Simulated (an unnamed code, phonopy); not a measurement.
# KI (Fm-3m): thermal expansion from first principles

How much does KI expand with temperature?

Measurements to reproduce:
- volume expansion coefficient 113.7 1e-6/K near room temperature (given in “Descriptors for thermal expansion in solids”, 2017, arXiv:1701.03966)

Main program and level: unnamed code; DFT LDA, scalar-relativistic, plane waves, PAW, in the first sound run; inputs show where later runs differ.

This is a report of a sequence of runs, with most program output left out.

**1. Starting point**

Symmetry: Fm-3m, No. 225, cubic system. The conventional cell has a = 7.066 Å, b = 7.066 Å, c = 7.066 Å, α = 90.00°, β = 90.00°, γ = 90.00°. Nearest to K lie 6 I at 3.53 Å. Nearest to I lie 6 K at 3.53 Å. Farther neighbours and most contacts between anions are not listed.

**2. A first coarse run**

A cheap single point shows whether the cell is a metal or an insulator and how far it is from rest; that sets the k-mesh and the occupations of what follows.

File input.yaml:

```yaml
crystal:
  lattice:
    - [0.0, 3.532775, 3.532775]
    - [3.532775, 0.0, 3.532775]
    - [3.532775, 3.532775, 0.0]
  atoms:
    - { symbol: K, position: [0.0, 0.0, 0.0] }
    - { symbol: I, position: [0.5, 0.5, 0.5] }
kpoints:
  mp_grid: { grid: [4, 4, 4] }
hamiltonian:
  xc: lda
scf:
  occupations: { method: gaussian, width: 0.1 }
  lower_state_search: "off"
output:
  forces: true
  stress: true
  eigenvalues: true
```

Launch:

```
$ dft run input.yaml --threads 8 --pin off --max-ram 16384MiB --backend cpu --events-out ev --progress --plain --runs-dir out
```

It took 0.38 s on 8 threads of Arm Neoverse V1, shared host; peak memory 0.34 GiB; 1.4 s of CPU time.

A gap read on the k-mesh alone can miss the band edges.

This step gave:

* pressure: -1.306 GPa
* gap on the k-mesh: 3.605 eV
* volume per atom: 44.09 Å³/atom

The start is under -1.3 GPa at this level and looks like an insulator or semiconductor on this mesh.

**3. Relaxation**

Phonons are second derivatives about a minimum, so cell and atoms are relaxed first, inside the symmetry of the start.

input.yaml, the sections that differ from step 2:

```yaml
kpoints:
  mp_grid: { grid: [6, 6, 6] }
scf:
  occupations: { method: gaussian, width: 0.02 }
  lower_state_search: "off"
output:
  forces: true
  stress: true
  eigenvalues: true
  write_density: true
  write_potential: true
  elf: true
  volumetric_format: npy
relax:
  adjacent_minimum: "off"
  f_tol: 0.005
  max_steps: 80
  cell: { stress_tol: 0.05 }
# crystal, hamiltonian: as in step 2
```

It took 1.9 s on 8 threads; peak memory 0.39 GiB.

Step by step:

```tsv
step	energy less that of the first step (eV)	largest force component (eV/Å)	pressure (GPa)	volume (Å³)
1	0.0000	0.0000	-1.31	88.18
2	-0.0261	0.0000	-0.87	84.45
3	-0.0408	0.0000	0.28	77.92
4	-0.0417	0.0000	-0.04	79.41
5*	-0.0409	0.0000	-0.04	79.41
```

Relaxation steps marked * repeat the geometry before them on a plane-wave basis chosen anew for their cell, so energy and pressure can jump there.

The run keeps the 48 symmetry operations that it works with, so distortions that break them were not tested.

```tsv
conventional cell, symmetrised	before	after	change
a (Å)	7.066	6.823	-3.4 %
b (Å)	7.066	6.823	-3.4 %
c (Å)	7.066	6.823	-3.4 %
volume (Å³/atom)	44.09	39.70	-9.9 %
```

The relaxed structure:

```
K I
1.0
     0.00000    3.41150    3.41150
     3.41150    0.00000    3.41150
     3.41150    3.41150    0.00000
K I
1 1
Direct
  0.00000 0.00000 0.00000
  0.50000 0.50000 0.50000
```

Numbers from this step:

- pressure: -0.03839 GPa
- gap on the k-mesh: 3.863 eV
- volume per atom: 39.70 Å³/atom

Valence density in the ac plane of the conventional cell at fractional y = 0.000, with atoms of K and I within 0.2 Å of it. It is the smooth field of the valence electrons, not physical close to the nuclei.

Values in e/Å³, 10 rows by 16 columns, each cell a mean:
```
 3  2  0  0  0  0  1  7  9  3  1  0  0  0  1  3
 0  0  0  0  0  0  0  1  1  0  0  0  0  0  0  0
 0  0  0  0  0  0  0  0  0  0  0  0  0  0  0  0
 1  1  0  0  0  0  0  1  1  0  0  0  0  0  0  1
12  4  1  0  0  0  1  3  4  2  0  0  0  0  2  9
 9  3  1  0  0  0  1  3  3  2  0  0  0  0  1  7
 1  0  0  0  0  0  0  0  0  0  0  0  0  0  0  1
 0  0  0  0  0  0  0  0  0  0  0  0  0  0  0  0
 1  0  0  0  0  0  0  1  1  1  0  0  0  0  0  1
 4  2  0  0  0  0  2  9 12  4  1  0  0  0  1  3
```
Columns run along a (6.8 Å), rows up along c (6.8 Å), edges of the conventional cell, whose origin can differ from the input's. Atoms in or near the plane, at fractional coordinates: K at (0.00, 0.00), K at (0.50, 0.50), I at (0.50, 0.00), I at (0.00, 0.50).

ELF in the ac plane of the conventional cell at fractional y = 0.000, with atoms of K and I within 0.2 Å of it. It is the smooth field of the valence electrons, not physical close to the nuclei.

Values, 10 rows by 16 columns, each cell a mean:
```
0.81 0.83 0.49 0.09 0.47 0.74 0.61 0.40 0.37 0.54 0.71 0.65 0.16 0.27 0.76 0.82
0.42 0.29 0.09 0.04 0.29 0.64 0.72 0.71 0.70 0.72 0.70 0.44 0.09 0.05 0.22 0.39
0.42 0.40 0.31 0.13 0.06 0.14 0.22 0.26 0.26 0.24 0.17 0.07 0.07 0.24 0.37 0.41
0.66 0.70 0.73 0.53 0.11 0.07 0.36 0.58 0.61 0.47 0.17 0.05 0.35 0.71 0.73 0.67
0.32 0.48 0.69 0.66 0.16 0.31 0.81 0.81 0.75 0.84 0.55 0.10 0.48 0.73 0.58 0.34
0.37 0.54 0.71 0.65 0.16 0.27 0.76 0.82 0.81 0.83 0.49 0.09 0.47 0.74 0.61 0.40
0.70 0.72 0.70 0.44 0.09 0.05 0.22 0.39 0.42 0.29 0.09 0.04 0.29 0.64 0.72 0.71
0.26 0.24 0.17 0.07 0.07 0.24 0.37 0.41 0.42 0.40 0.31 0.13 0.06 0.14 0.22 0.26
0.61 0.47 0.17 0.05 0.35 0.71 0.73 0.67 0.66 0.70 0.73 0.53 0.11 0.07 0.36 0.58
0.75 0.84 0.55 0.10 0.48 0.73 0.58 0.34 0.32 0.48 0.69 0.66 0.16 0.31 0.81 0.81
```
Columns run along a (6.8 Å), rows up along c (6.8 Å), edges of the conventional cell, whose origin can differ from the input's. Atoms in or near the plane, at fractional coordinates: K at (0.00, 0.00), K at (0.50, 0.50), I at (0.50, 0.00), I at (0.00, 0.50).

Electrostatic potential energy in the ac plane of the conventional cell at fractional y = 0.000, with atoms of K and I within 0.2 Å of it. With pseudopotentials it is smooth inside the atoms' cores, unlike the true potential.

Ten even steps from '_' (-38 eV) to '@' (8 eV), each cell a mean:
```
__..++%%@@@@%%++##@@@@++**@@@@@@##--__
::==##@@@@@@%%**++**++++##@@@@@@%%**--
##%%@@@@@@@@@@%%##****##@@@@@@@@@@%%##
@@@@@@@@@@@@@@@@@@%%@@@@@@@@@@@@@@@@@@
@@@@@@@@@@@@@@@@@@@@@@@@@@@@@@@@@@@@@@
@@@@@@@@@@@@@@@@@@@@@@@@@@@@@@@@@@@@@@
**##%%@@@@@@@@@@%%####%%@@@@@@@@@@##**
**++**%%@@@@@@##==::--**%%@@@@@@##++++
@@##++%%@@@@%%++..____--##@@@@@@**++@@
@@%%++##@@@@%%++______::##@@@@%%****@@
%%**++%%@@@@%%**::__..==%%@@@@@@##++##
++++##@@@@@@@@%%**++++##@@@@@@@@%%**++
##%%@@@@@@@@@@@@%%%%%%@@@@@@@@@@@@%%%%
@@@@@@@@@@@@@@@@@@@@@@@@@@@@@@@@@@@@@@
@@@@@@@@@@@@@@@@@@@@@@@@@@@@@@@@@@@@@@
%%%%@@@@@@@@@@@@%%##%%%%@@@@@@@@@@@@%%
++**%%@@@@@@@@##++++++**%%@@@@@@@@##++
__::**%%@@@@%%++**%%##++##@@@@@@%%==..
____++%%@@@@##++%%@@@@****@@@@@@##::__
```
Columns run along a (6.8 Å; values clipped at the 3rd and 97th percentile), rows up along c (6.8 Å), edges of the conventional cell, whose origin can differ from the input's. Atoms in or near the plane, at fractional coordinates: K at (0.00, 0.00), K at (0.50, 0.50), I at (0.50, 0.00), I at (0.00, 0.50).

The relaxation ends with a pressure of -0.04 GPa.

**4. A second relaxation**

The relaxation is run once more from where the first one ended, as the script does after a large change of volume or of the gap, with mesh and occupations reviewed.

input.yaml, the sections that differ from step 3:

```yaml
crystal:
  lattice:
    - [0.0, 3.4114960117, 3.4114960117]
    - [3.4114960117, 0.0, 3.4114960117]
    - [3.4114960117, 3.4114960117, 0.0]
  atoms:
    - { symbol: K, position: [0.0, 0.0, 0.0] }
    - { symbol: I, position: [0.5, 0.5, 0.5] }
output:
  forces: true
  stress: true
  eigenvalues: true
# kpoints, hamiltonian, scf, relax: as in step 3
```

It took 0.81 s on 8 threads; peak memory 0.38 GiB.

Little changed from the start: no atom moved by 0.005 Å and no cell edge by 0.1 %.

**5. Relaxing to small residual forces and stress**

The relaxation is repeated with tighter thresholds on force and stress, since phonons are sensitive to what is left; a change of mesh or smearing in the input moves the cell too.

input.yaml, the sections that differ from step 4:

```yaml
kpoints:
  mp_grid: { grid: [8, 8, 8] }
scf:
  occupations: { method: fixed }
  lower_state_search: "off"
relax:
  adjacent_minimum: "off"
  f_tol: 0.001
  max_steps: 60
  cell: { stress_tol: 0.01 }
# crystal, hamiltonian, output: as in step 4
```

Elapsed: 1.9 s, on 8 threads; peak memory 0.41 GiB; 12 s of CPU time.

Little changed from the start: no atom moved by 0.005 Å and no cell edge by 0.1 %.

This step gave:

| Item | Value |
| --- | --- |
| pressure | 2.00e-4 GPa |
| gap on the k-mesh | 3.869 eV |
| volume per atom | 39.61 Å³/atom |

The residual pressure is 2.0e-4 GPa, small enough for phonons.

**6. The quasi-harmonic study, functional LDA, q-mesh 1×1×1**

The study relaxes the crystal at several strains, solves the phonons on some of them and minimises the free energy at each temperature (static energy, vibrations, the electrons in a metal, and PV under a set pressure); the q-mesh sets how far the force constants reach.

input.yaml, the sections that differ from step 5:

```yaml
crystal:
  lattice:
    - [0.0, 3.4087162879, 3.4087162879]
    - [3.4087162879, 0.0, 3.4087162879]
    - [3.4087162879, 3.4087162879, 0.0]
  atoms:
    - { symbol: K, position: [0.0, 0.0, 0.0] }
    - { symbol: I, position: [0.5, 0.5, 0.5] }
output:
  eigenvalues: true
phonons:
  method: dfpt
  qmesh: [1, 1, 1]
  temperatures: { t_max: 500.0, t_step: 25 }
  thermal_expansion: {}
# kpoints, hamiltonian, scf: as in step 5
# relax: removed
```

Elapsed: 54 s, on 8 threads; peak memory 0.69 GiB; 5.4 min of CPU time.

Numbers from this step:

- pressure: 3.66e-4 GPa
- volume expansion coefficient at 298 K: 215.5 1e-6/K
- C_P at 298 K: 28.67 J/mol-atom/K
- entropy at 298 K: 55.11 J/mol-atom/K
- isothermal bulk modulus at 298 K: 11.42 GPa
- Grüneisen parameter at 298 K: 2.507
- volume at 298 K: 41.78 Å³/atom
- principal linear expansion coefficients at 298 K: 71.83, 71.83, 71.83 1e-6/K

Strained cells of the study; zero-point energy where phonons were solved; the pressures are stresses at a fixed cutoff and can carry an offset from the finite basis. Expansion cells, by row:

```tsv
cell	|a| (Å)	|b| (Å)	|c| (Å)	V (Å³/atom)	E - E_lowest (meV/atom)	pressure, compression positive (GPa)	gap (eV)	zero-point energy (meV/atom)
1	4.821	4.821	4.821	39.61	0.002	-0.006	3.869	-
2	4.859	4.859	4.859	40.57	1.103	-0.366	3.807	-
3	4.782	4.782	4.782	38.67	1.162	0.401	3.934	-
4	4.821	4.821	4.821	39.62	0	-0.01	3.868	14.18
5	4.845	4.845	4.845	40.22	0.454	-0.241	3.829	13.7
6	4.86	4.86	4.86	40.59	1.157	-0.374	3.805	13.4
7	4.899	4.899	4.899	41.58	4.458	-0.695	3.744	12.64
8	4.939	4.939	4.939	42.6	9.757	-0.978	3.686	11.89
9	4.979	4.979	4.979	43.64	16.9	-1.224	3.629	11.14
10	5.019	5.019	5.019	44.71	25.76	-1.439	3.575	10.4
11	4.773	4.773	4.773	38.45	1.792	0.505	3.95	-
12	4.797	4.797	4.797	39.03	0.433	0.238	3.909	-
13	5.059	5.059	5.059	45.79	36.08	-1.622	3.523	-
```

Quasi-harmonic; a, b, c are the run's own cell vectors. Expansion, by row:

```tsv
T (K)	a (Å)	b (Å)	c (Å)	alpha (deg)	beta (deg)	gamma (deg)	cell volume (Å³/cell)	alpha_a (1e-6/K)	alpha_b (1e-6/K)	alpha_c (1e-6/K)	alpha_V (1e-6/K)	C_P (J/mol-atom/K)	C_V (J/mol-atom/K)	S (J/mol-atom/K)	B_T (GPa)	B_S (GPa)	Grueneisen	extrapolation	fit error (1e-6/K)
0	4.834	4.834	4.834	60	60	60	79.87	0	0	0	0	0	0	0	15.57	15.57	-	0	0
25	4.835	4.835	4.835	60	60	60	79.9	16.64	16.64	16.64	49.93	8.101	8.078	3.66	15.5	15.55	2.305	0	0.01
50	4.838	4.838	4.838	60	60	60	80.07	35.84	35.84	35.84	107.5	17.3	17.08	12.48	15.25	15.44	2.314	0	0.02
75	4.843	4.843	4.843	60	60	60	80.31	44.82	44.82	44.82	134.5	21.35	20.86	20.37	14.93	15.28	2.326	0	0.02
100	4.849	4.849	4.849	60	60	60	80.6	49.69	49.69	49.69	149.1	23.32	22.53	26.82	14.58	15.09	2.341	0	0.02
125	4.855	4.855	4.855	60	60	60	80.91	53.02	53.02	53.02	159.1	24.48	23.38	32.15	14.22	14.89	2.357	0	0.03
150	4.861	4.861	4.861	60	60	60	81.24	55.74	55.74	55.74	167.2	25.28	23.86	36.69	13.85	14.68	2.375	0	0.04
175	4.868	4.868	4.868	60	60	60	81.59	58.23	58.23	58.23	174.7	25.92	24.15	40.64	13.47	14.46	2.394	0	0.05
200	4.876	4.876	4.876	60	60	60	81.95	60.68	60.68	60.68	182	26.49	24.35	44.13	13.08	14.23	2.414	0	0.07
225	4.883	4.883	4.883	60	60	60	82.33	63.21	63.21	63.21	189.6	27.02	24.48	47.29	12.68	14	2.435	0	0.09
250	4.891	4.891	4.891	60	60	60	82.73	65.91	65.91	65.91	197.7	27.56	24.57	50.16	12.26	13.75	2.458	0	0.1
275	4.899	4.899	4.899	60	60	60	83.15	68.84	68.84	68.84	206.5	28.12	24.64	52.81	11.83	13.5	2.483	0	0.12
298.1	4.907	4.907	4.907	60	60	60	83.56	71.83	71.83	71.83	215.5	28.67	24.7	55.11	11.42	13.26	2.507	0	0.13
300	4.908	4.908	4.908	60	60	60	83.59	72.09	72.09	72.09	216.3	28.72	24.7	55.29	11.38	13.24	2.509	0	0.13
325	4.917	4.917	4.917	60	60	60	84.06	75.74	75.74	75.74	227.2	29.38	24.74	57.61	10.92	12.96	2.538	0	0.14
350	4.927	4.927	4.927	60	60	60	84.55	79.9	79.9	79.9	239.7	30.11	24.77	59.81	10.43	12.68	2.569	0	0.15
375	4.937	4.937	4.937	60	60	60	85.07	84.74	84.74	84.74	254.2	30.95	24.8	61.92	9.91	12.37	2.604	0	0.18
400	4.947	4.947	4.947	60	60	60	85.63	90.46	90.46	90.46	271.4	31.94	24.82	63.95	9.37	12.06	2.642	0	0.21
425	4.959	4.959	4.959	60	60	60	86.24	97.37	97.37	97.37	292.1	33.11	24.84	65.92	8.79	11.72	2.684	0	0.24
450	4.972	4.972	4.972	60	60	60	86.9	106	106	106	317.9	34.57	24.85	67.85	8.17	11.36	2.733	0	0.21
475	4.986	4.986	4.986	60	60	60	87.62	117	117	117	351	36.43	24.86	69.77	7.49	10.97	2.789	0	0.18
500	5.001	5.001	5.001	60	60	60	88.44	132	132	132	395.9	38.93	24.88	71.69	6.74	10.54	2.855	0	1.09
```

The expansion coefficient by temperature; values in 1e-6/K:

```tsv
temperature (K)	volume	principal 1
0	0	0
25	49.9	16.6
50	108	35.8
75	134	44.8
100	149	49.7
125	159	53.0
150	167	55.7
175	175	58.2
200	182	60.7
225	190	63.2
250	198	65.9
275	207	68.8
298	216	71.8
300	216	72.1
325	227	75.7
350	240	79.9
375	254	84.7
400	271	90.5
425	292	97.4
450	318	106
475	351	117
500	396	132
```

At 298 K the volume expansion is 216 × 10⁻⁶/K and B_T is 11.4 GPa. The log warns that this q-mesh is too narrow, so the figure can be far off. The program raised the cutoff to 487.2 eV by itself: with no cutoff typed, the study takes about 1.16 times the default for its relaxations and scales it with the volume for the phonons.

**7. Quasi-harmonic fit by phonopy**

This step: DFT LDA, scalar-relativistic, plane waves, PAW (phonopy 4.10.0).

Numbers from this step:

```yaml
volume_expansion_coefficient_at_300_k: 217.3 1e-6/K
isothermal_bulk_modulus_at_300_k: 11.34 GPa
c_p_at_300_k: 28.76 J/mol-atom/K
grueneisen_parameter_at_300_k: 2.511
```

The energy (each curve on its own zero) by volume; values in meV/atom:

```tsv
volume (Å³/atom)	static	F at 0 K	F at 300 K	F at 500 K
39.62	0	1.7	10.4	17.3
40.22	0.45	1.67	8.19	13.3
40.59	1.16	2.08	7.19	11.2
41.58	4.46	4.62	5.9	6.85
42.60	9.76	9.17	6.38	4.17
43.64	16.9	15.6	8.45	2.91
44.71	25.8	23.7	11.9	2.85
```

Phonopy-qha, vinet fit of F(V) at each temperature. Qha vinet, by row:

```tsv
T (K)	fitted volume (Å³/atom)	alpha_V (1e-6/K)	B_T (GPa)	C_P (J/mol-atom/K)	Grueneisen
75	40.16	132.6	14.93	21.43	2.293
100	40.3	148.3	14.59	23.44	2.329
125	40.45	158.6	14.23	24.58	2.352
150	40.62	166.9	13.86	25.36	2.371
175	40.79	174.4	13.48	25.98	2.391
200	40.98	181.9	13.08	26.54	2.412
225	41.17	189.7	12.67	27.07	2.434
250	41.37	198.1	12.24	27.6	2.457
275	41.58	207.2	11.8	28.16	2.483
300	41.8	217.3	11.34	28.76	2.511
325	42.03	228.7	10.86	29.43	2.542
350	42.28	241.5	10.37	30.17	2.575
375	42.54	256.3	9.86	31.02	2.611
400	42.82	273.4	9.33	32.01	2.652
425	43.13	293.5	8.78	33.18	2.696
450	43.45	317.4	8.21	34.57	2.745
475	43.82	346.3	7.62	36.27	2.8
```

Volume expansion coefficient against temperature; values in 1e-6/K:

```tsv
temperature (K)	phonopy-qha, Vinet	unnamed code's own study
75	133	134
100	148	149
125	159	159
150	167	167
175	174	175
200	182	182
225	190	190
250	198	198
275	207	207
300	217	216
325	229	227
350	242	240
375	256	254
400	273	271
425	294	292
450	317	318
475	346	351
```

The fit gives a volume expansion of 217 × 10⁻⁶/K at 300 K, against 216 at 298 K from the study itself, whose static fit uses more cells.

**8. Phonons on strained cells, q-mesh 4×4×4**

This step: DFT LDA, scalar-relativistic, plane waves, PAW (unnamed code).

Changes to input.yaml since step 6:

```diff
@@ -19,3 +19,3 @@
   method: dfpt
-  qmesh: [1, 1, 1]
+  qmesh: [4, 4, 4]
   temperatures: { t_max: 500.0, t_step: 25 }
```

Elapsed: 12 min, on 8 threads; peak memory 2.2 GiB; 89 min of CPU time.

This step gave:

| Item | Value |
| --- | --- |
| volume expansion coefficient at 298 K | 121.6 1e-6/K |
| C_P at 298 K | 26.02 J/mol-atom/K |
| entropy at 298 K | 52.36 J/mol-atom/K |
| isothermal bulk modulus at 298 K | 13.14 GPa |
| Grüneisen parameter at 298 K | 1.602 |
| volume at 298 K | 40.96 Å³/atom |
| principal linear expansion coefficients at 298 K | 40.53, 40.53, 40.53 1e-6/K |

Strained cells of the study; zero-point energy where phonons were solved; the pressures are stresses at a fixed cutoff and can carry an offset from the finite basis. Expansion cells, by row:

```tsv
cell	|a| (Å)	|b| (Å)	|c| (Å)	V (Å³/atom)	E - E_lowest (meV/atom)	pressure, compression positive (GPa)	gap (eV)	zero-point energy (meV/atom)
1	4.821	4.821	4.821	39.61	0.002	-0.006	3.869	-
2	4.859	4.859	4.859	40.57	1.103	-0.366	3.807	-
3	4.782	4.782	4.782	38.67	1.162	0.401	3.934	-
4	4.821	4.821	4.821	39.62	0	-0.01	3.868	15.42
5	4.845	4.845	4.845	40.22	0.454	-0.241	3.829	15.01
6	4.883	4.883	4.883	41.17	2.835	-0.567	3.769	14.37
7	4.914	4.914	4.914	41.96	6.228	-0.806	3.722	13.86
8	4.946	4.946	4.946	42.77	10.84	-1.022	3.676	13.35
9	4.773	4.773	4.773	38.45	1.792	0.505	3.95	-
10	4.797	4.797	4.797	39.03	0.433	0.238	3.909	-
11	4.985	4.985	4.985	43.81	18.19	-1.26	3.621	-
```

Quasi-harmonic; a, b, c are the run's own cell vectors. Expansion, by row:

```tsv
T (K)	a (Å)	b (Å)	c (Å)	alpha (deg)	beta (deg)	gamma (deg)	cell volume (Å³/cell)	alpha_a (1e-6/K)	alpha_b (1e-6/K)	alpha_c (1e-6/K)	alpha_V (1e-6/K)	C_P (J/mol-atom/K)	C_V (J/mol-atom/K)	S (J/mol-atom/K)	B_T (GPa)	B_S (GPa)	Grueneisen	extrapolation	fit error (1e-6/K)
0	4.832	4.832	4.832	60	60	60	79.78	0	0	0	0	0	0	0	15.65	15.65	-	0	0
25	4.832	4.832	4.832	60	60	60	79.79	6.23	6.23	6.23	18.7	7.743	7.74	4.035	15.62	15.63	0.907	0	0.01
50	4.834	4.834	4.834	60	60	60	79.86	18.87	18.87	18.87	56.6	16	15.94	12.2	15.48	15.54	1.321	0	0.01
75	4.837	4.837	4.837	60	60	60	80	26.13	26.13	26.13	78.39	20.16	20	19.58	15.28	15.41	1.443	0	0.02
100	4.84	4.84	4.84	60	60	60	80.17	30	30	30	90.01	22.22	21.93	25.7	15.06	15.26	1.492	0	0.03
125	4.844	4.844	4.844	60	60	60	80.36	32.37	32.37	32.37	97.11	23.37	22.95	30.79	14.83	15.11	1.519	0	0.03
150	4.848	4.848	4.848	60	60	60	80.56	34.05	34.05	34.05	102.1	24.09	23.54	35.12	14.6	14.94	1.537	0	0.04
175	4.852	4.852	4.852	60	60	60	80.77	35.37	35.37	35.37	106.1	24.59	23.91	38.87	14.36	14.78	1.551	0	0.03
200	4.856	4.856	4.856	60	60	60	80.99	36.52	36.52	36.52	109.6	24.98	24.15	42.18	14.12	14.6	1.562	0	0.03
225	4.861	4.861	4.861	60	60	60	81.21	37.58	37.58	37.58	112.7	25.29	24.32	45.14	13.88	14.43	1.573	0	0.04
250	4.866	4.866	4.866	60	60	60	81.45	38.59	38.59	38.59	115.8	25.56	24.44	47.82	13.63	14.25	1.583	0	0.05
275	4.87	4.87	4.87	60	60	60	81.69	39.6	39.6	39.6	118.8	25.81	24.53	50.27	13.38	14.07	1.593	0	0.06
298.1	4.875	4.875	4.875	60	60	60	81.91	40.53	40.53	40.53	121.6	26.02	24.59	52.36	13.14	13.9	1.602	0	0.07
300	4.875	4.875	4.875	60	60	60	81.93	40.61	40.61	40.61	121.8	26.04	24.6	52.52	13.12	13.89	1.603	0	0.07
325	4.88	4.88	4.88	60	60	60	82.19	41.64	41.64	41.64	124.9	26.27	24.65	54.62	12.86	13.7	1.613	0	0.08
350	4.885	4.885	4.885	60	60	60	82.45	42.72	42.72	42.72	128.2	26.49	24.7	56.57	12.6	13.52	1.623	0	0.09
375	4.891	4.891	4.891	60	60	60	82.71	43.84	43.84	43.84	131.5	26.72	24.73	58.41	12.33	13.33	1.633	0	0.1
400	4.896	4.896	4.896	60	60	60	82.99	45.01	45.01	45.01	135	26.95	24.76	60.14	12.06	13.13	1.644	0	0.1
425	4.902	4.902	4.902	60	60	60	83.27	46.25	46.25	46.25	138.8	27.2	24.78	61.78	11.79	12.94	1.655	0	0.09
450	4.907	4.907	4.907	60	60	60	83.57	47.56	47.56	47.56	142.7	27.45	24.8	63.34	11.51	12.74	1.666	0	0.07
475	4.913	4.913	4.913	60	60	60	83.87	48.96	48.96	48.96	146.9	27.72	24.82	64.83	11.22	12.54	1.678	0	0.07
500	4.919	4.919	4.919	60	60	60	84.18	50.46	50.46	50.46	151.4	28.01	24.83	66.26	10.94	12.34	1.69	0	0.15
```

The expansion coefficient by temperature; values in 1e-6/K:

```tsv
temperature (K)	volume	principal 1
0	0	0
25	18.7	6.23
50	56.6	18.9
75	78.4	26.1
100	90.0	30
125	97.1	32.4
150	102	34.0
175	106	35.4
200	110	36.5
225	113	37.6
250	116	38.6
275	119	39.6
298	122	40.5
300	122	40.6
325	125	41.6
350	128	42.7
375	132	43.8
400	135	45.0
425	139	46.2
450	143	47.6
475	147	49.0
500	151	50.5
```

Changing the q-mesh (1×1×1 → 4×4×4) takes the volume expansion at 298 K from 216 to 122 × 10⁻⁶/K and B_T from 11.4 to 13.1 GPa.

(Continued in part 2 of 2.)

[Logs are printed without paths, hosts, clocks, repeated set-up lines and the standing remarks that a program may print on its own settings, such as how far it seeks lower states.]

[Hosts, paths, dates, database ids (printed as entryN), source tags and the programs' standing remarks are cut or masked in the printed files.]

[A step with changed settings may run another functional than the one named; its input shows which.]
